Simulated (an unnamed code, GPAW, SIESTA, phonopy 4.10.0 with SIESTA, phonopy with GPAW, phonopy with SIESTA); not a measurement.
# AlN (F-43m): zone-centre modes from displaced atoms, part 2 of 2

Aim: the zone-centre modes of AlN (F-43m) from the forces on displaced atoms, in more than one program.

GPAW 26.7.0; DFT LDA, scalar-relativistic, plane waves, GPAW PAW setups (first level; the others are named where they enter).

So far. Step 6 (The level's own cell, SIESTA LDA DZP): Its volume is 0.2 % below that of the first level. Step 7 (Displaced cells, SIESTA LDA DZP (own cell)): The largest force component is 0.21 eV/Å.

## Step 8: From forces to phonons, SIESTA LDA DZP (own cell)

Level of this step: DFT LDA, numerical atomic orbitals (DZP), PseudoDojo norm-conserving pseudopotentials converted to PSML (phonopy 4.10.0 with SIESTA).

phonons.py reads:

```python
import numpy as np
import phonopy

ph = phonopy.load('phonopy_disp.yaml', produce_fc=False, is_nac=False)
f = np.load('forces.npy')
ph.forces = f - f.mean(axis=1, keepdims=True)
ph.produce_force_constants()
ph.symmetrize_force_constants()
ph.run_qpoints([[0, 0, 0]])
print('THz', np.round(ph.qpoints.frequencies[0], 3))
ph.set_irreps([0, 0, 0], degeneracy_tolerance=0.05)
ph.show_irreps()
```

Started as:

```console
python phonons.py
```

Log:

```text
THz [-0.   -0.   -0.   20.03 20.03 20.03]

-------------------------------
  Irreducible representations
-------------------------------
q-point: [0. 0. 0.]
Point group: -43m
Point group at q-point: -43m

Original rotation matrices:

     1         2         3         4         5         6
 --------  --------  --------  --------  --------  --------
  1  0  0   0  1  0   0  0  1  -1 -1 -1  -1 -1 -1   1  0  0
  0  1  0   0  0  1  -1 -1 -1   1  0  0   0  0  1  -1 -1 -1
  0  0  1  -1 -1 -1   1  0  0   0  1  0   0  1  0   0  0  1

     7         8         9        10        11        12
 --------  --------  --------  --------  --------  --------
  0  1  0   0  0  1  -1 -1 -1   1  0  0   0  1  0   0  0  1
  1  0  0   0  1  0   1  0  0   0  1  0   0  0  1  -1 -1 -1
 -1 -1 -1   1  0  0   0  0  1  -1 -1 -1   1  0  0   0  1  0

    13        14        15        16        17        18
 --------  --------  --------  --------  --------  --------
  1  0  0   0  1  0   0  0  1  -1 -1 -1   0  1  0   0  0  1
 -1 -1 -1   1  0  0   0  1  0   0  0  1  -1 -1 -1   1  0  0
  0  1  0   0  0  1  -1 -1 -1   1  0  0   0  0  1  -1 -1 -1

    19        20        21        22        23        24
 --------  --------  --------  --------  --------  --------
 -1 -1 -1   1  0  0   0  0  1  -1 -1 -1   1  0  0   0  1  0
  0  1  0   0  0  1   1  0  0   0  1  0   0  0  1  -1 -1 -1
  1  0  0   0  1  0   0  1  0   0  0  1  -1 -1 -1   1  0  0

Transformation matrix:

 0.000  0.500  0.500
-0.500 -0.500  0.000
 0.500  0.000  0.500

Rotation matrices after transformation matrix:

     E        S4        C2        S4        C2        sgd
 --------  --------  --------  --------  --------  --------
  1  0  0   0  1  0  -1  0  0   0 -1  0   1  0  0   0  1  0
  0  1  0  -1  0  0   0 -1  0   1  0  0   0 -1  0   1  0  0
  0  0  1   0  0 -1   0  0  1   0  0 -1   0  0 -1   0  0  1

    C2        sgd       C3        sgd       C3        S4
 --------  --------  --------  --------  --------  --------
 -1  0  0   0 -1  0   0  0  1   0  0 -1   0  0  1   0  0 -1
  0  1  0  -1  0  0   1  0  0   0  1  0  -1  0  0   0 -1  0
  0  0 -1   0  0  1   0  1  0  -1  0  0   0 -1  0   1  0  0

    C3        sgd       C3        S4        C3        S4
 --------  --------  --------  --------  --------  --------
  0  0 -1   0  0  1   0  0 -1   0  0  1   0  1  0  -1  0  0
  1  0  0   0  1  0  -1  0  0   0 -1  0   0  0  1   0  0 -1
  0 -1  0   1  0  0   0  1  0  -1  0  0   1  0  0   0  1  0

    C3        sgd       C3        sgd       C3        S4
 --------  --------  --------  --------  --------  --------
  0 -1  0   1  0  0   0 -1  0   1  0  0   0  1  0  -1  0  0
  0  0  1   0  0 -1   0  0 -1   0  0  1   0  0 -1   0  0  1
 -1  0  0   0 -1  0   1  0  0   0  1  0  -1  0  0   0 -1  0

Character table:

  1 (  -0.000): T2
    ( 3,   0.0) ( 1, 180.0) ( 1, 180.0) ( 1, 180.0) ( 1, 180.0) ( 1,   0.0)
    ( 1, 180.0) ( 1,   0.0) ( 0,   0.0) ( 1,   0.0) ( 0,   0.0) ( 1, 180.0)
    ( 0,   0.0) ( 1,   0.0) ( 0,   0.0) ( 1, 180.0) ( 0,   0.0) ( 1, 180.0)
    ( 0,   0.0) ( 1,   0.0) ( 0,   0.0) ( 1,   0.0) ( 0,   0.0) ( 1, 180.0)

  4 (  20.030): T2
    ( 3,   0.0) ( 1, 180.0) ( 1, 180.0) ( 1, 180.0) ( 1, 180.0) ( 1,   0.0)
    ( 1, 180.0) ( 1,   0.0) ( 0,   0.0) ( 1,   0.0) ( 0,   0.0) ( 1, 180.0)
    ( 0,   0.0) ( 1,   0.0) ( 0,   0.0) ( 1, 180.0) ( 0,   0.0) ( 1, 180.0)
    ( 0,   0.0) ( 1,   0.0) ( 0,   0.0) ( 1,   0.0) ( 0,   0.0) ( 1, 180.0)
```

Numbers from this step:

- highest optical zone-centre mode (no LO-TO term): 668.1 cm⁻¹
- lowest optical zone-centre mode: 668.1 cm⁻¹

No LO-TO term; unit eigenvectors of the mass-weighted matrix. The modes at Γ (shares of kinetic energy by element, %):

| mode | frequency (cm⁻¹) | symmetry | Al % | N % |
| --- | --- | --- | --- | --- |
| 1 | 0.0 | T2 | 66 | 34 |
| 2 | 0.0 | T2 | 66 | 34 |
| 3 | 0.0 | T2 | 66 | 34 |
| 4 | 668.1 | T2 | 34 | 66 |
| 5 | 668.1 | T2 | 34 | 66 |
| 6 | 668.1 | T2 | 34 | 66 |

The highest optical mode goes from 669.0 cm⁻¹ in the first level to 668.1 cm⁻¹, in a cell 0.2 % smaller.

## Step 9: The two compared: GPAW LDA 600 (own cell) and SIESTA LDA DZP (own cell)

Modes are matched by rank at each shared wavevector, so modes of unlike symmetry can be paired where their order differs.

Numbers from this step:

```yaml
root_mean_square_difference: 0.88 cm⁻¹
largest_difference: 0.88 cm⁻¹
```

Mode numbers are those of the first run; the acoustic modes at Γ are left out. Frequencies side by side, by row:

| q (reciprocal lattice) | mode | GPAW LDA 600 (own cell) (cm⁻¹) | SIESTA LDA DZP (own cell) (cm⁻¹) |
| --- | --- | --- | --- |
| 0 0 0 | 4 | 669 | 668.1 |
| 0 0 0 | 5 | 669 | 668.1 |
| 0 0 0 | 6 | 669 | 668.1 |

The largest difference on the solved modes is 0.88 cm⁻¹, 0.13 % of the first level's highest frequency.

## Step 10: The ladder

Results are set side by side.

Optical modes at the zone centre, no LO-TO term. Levels:

| level | volume (Å³/atom) | highest (cm⁻¹) | median (cm⁻¹) | lowest optical (cm⁻¹) | imaginary modes |
| --- | --- | --- | --- | --- | --- |
| GPAW LDA 600 (own cell) | 10.29 | 669 | 669 | 669 | 0 |
| SIESTA LDA DZP (own cell) | 10.27 | 668.1 | 668.1 | 668.1 | 0 |

The highest mode spans 668.1 to 669.0 cm⁻¹ over the rows.

## Step 11: Results

```json
{"space group after relaxation": "F-43m", "highest and lowest optical mode, GPAW LDA 600 (own cell)": "669 and 669 cm⁻¹", "highest and lowest optical mode, SIESTA LDA DZP (own cell)": "668 and 668 cm⁻¹", "highest optical zone-centre mode (no LO-TO term) (first level)": "669 cm⁻¹"}
```

**Reading.** With GPAW LDA the optical modes of AlN at the zone centre lie at 669 cm⁻¹, so it is stable at Γ. Without the LO-TO term the highest polar mode is the transverse one. Each in its own relaxed cell, SIESTA LDA DZP misses GPAW LDA 600 by 0.13 % of its highest frequency (root mean square). Where modes are paired by rank, a crossing of modes can hide larger changes than these shares show. No row of the table has an imaginary mode at the zone centre; other wavevectors were not solved. No LO-TO term was added to the displaced-cell results, so polar modes near Γ lack their splitting. These are harmonic frequencies at zero temperature: anharmonic shifts and linewidths and thermal expansion are left out. The structure comes from a database and need not be the phase that is stable at ambient conditions.

Wall times in the study that this comes from, which may hold more runs than are used here (LDA, AlN, 2 atoms, k-mesh 8×8×8), on shared hosts:

| program | run | cutoff | basis | supercell | hardware | wall time |
| --- | --- | --- | --- | --- | --- | --- |
| unnamed code | SCF | 420 eV | – | – | 4 threads of Intel Xeon 6975P-C (Granite Rapids) | 1.2 s |

[Host names and launcher messages were left out of these logs when they were recorded.]

[Logs are printed without paths, hosts, clocks, repeated set-up lines and the standing remarks that a program may print on its own settings, such as how far it seeks lower states.]

[Hosts, paths, dates, database ids (printed as entryN), source tags and the programs' standing remarks are cut or masked in the printed files.]
